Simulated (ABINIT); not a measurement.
Two runs on BAs (F-43m).

```cif
data_structure
_symmetry_space_group_name_H-M 'P 1'
_symmetry_Int_Tables_number 1
_cell_length_a 3.3778
_cell_length_b 3.3778
_cell_length_c 3.3778
_cell_angle_alpha 60.000
_cell_angle_beta 60.000
_cell_angle_gamma 60.000
_cell_volume 27.25
loop_
_atom_site_label
_atom_site_type_symbol
_atom_site_fract_x
_atom_site_fract_y
_atom_site_fract_z
_atom_site_occupancy
B1 B 0.00000 0.00000 0.00000 1
As2 As 0.25000 0.25000 0.25000 1
```

The cell and positions come from the Crystallography Open Database and are kept as given unless a step says otherwise.

The first (ABINIT, G0W0 on PBE, norm-conserving files, 6×6×6 mesh, 157 bands, screening to 228.6 eV, Godby-Needs plasmon pole) moved the gap on the mesh from 1.29 eV to 1.91 eV.

Question: What gap does the second give (ABINIT, evGW0 on PBE, norm-conserving files, 6×6×6 mesh, 157 bands, screening to 228.6 eV, Godby-Needs plasmon pole, carried to self-consistency)?

1.99 eV, that is +0.08 eV from the first. Updating the levels in G widens the gap a little.

A denser mesh or path gives a starting gap of 1.21 eV: the GW mesh misses a band edge, so its gaps are not the fundamental one.

The many-body steps are scalar-relativistic: spin-orbit coupling is not in them.

Measured cost of this study's runs, whether or not they are used above (ABINIT, PBE, BAs, 2 atoms, cutoff 44 Ha), all on 4 MPI ranks of Intel Xeon Platinum 8375C at 2.90GHz (Ice Lake), shared host:

| run | k-mesh | bands | screening cutoff | frequencies | runs | wall time |
| --- | --- | --- | --- | --- | --- | --- |
| SCF | 8×8×8 | – | – | – | 1 | 17 s |
| states at fixed density | 6×6×6 | 165 | – | – | 1 | 43 s |
| screening | 6×6×6 | 157 | 8.4 Ha | plasmon pole | 1 | 3.7 min |
| G0W0 self-energy | 6×6×6 | 157 | 8.4 Ha | plasmon pole | 1 | 22 s |
| evGW0 self-energy, one cycle | 6×6×6 | 157 | 8.4 Ha | plasmon pole | 3 | 9.4 to 9.5 min each |

Each time is that of one step. Some steps read the files of earlier runs, which need not all be listed here.

[Paths, hosts, dates, memory and timing lines, banners, echoed tables and standing remarks are left out of the program output.]

[Logs are printed without paths, hosts, clocks, repeated set-up lines and the standing remarks that a program may print on its own settings, such as how far it seeks lower states.]

[Runs of the session that timed out or met a known fault of the program may be left out.]

[Hosts, paths, dates, database ids (printed as entryN), source tags and the programs' standing remarks are cut or masked in the printed files.]

[G0W0 gaps are taken among the corrected bands and points alone; a level outside them can change the order at an edge.]

[Where the unnamed code stands beside ABINIT at settings called matched, ABINIT's density can come from a denser mesh and the files from another edition; pairs whose starting gaps differed by over 0.03 eV were left out, so agreement reads better than it is.]
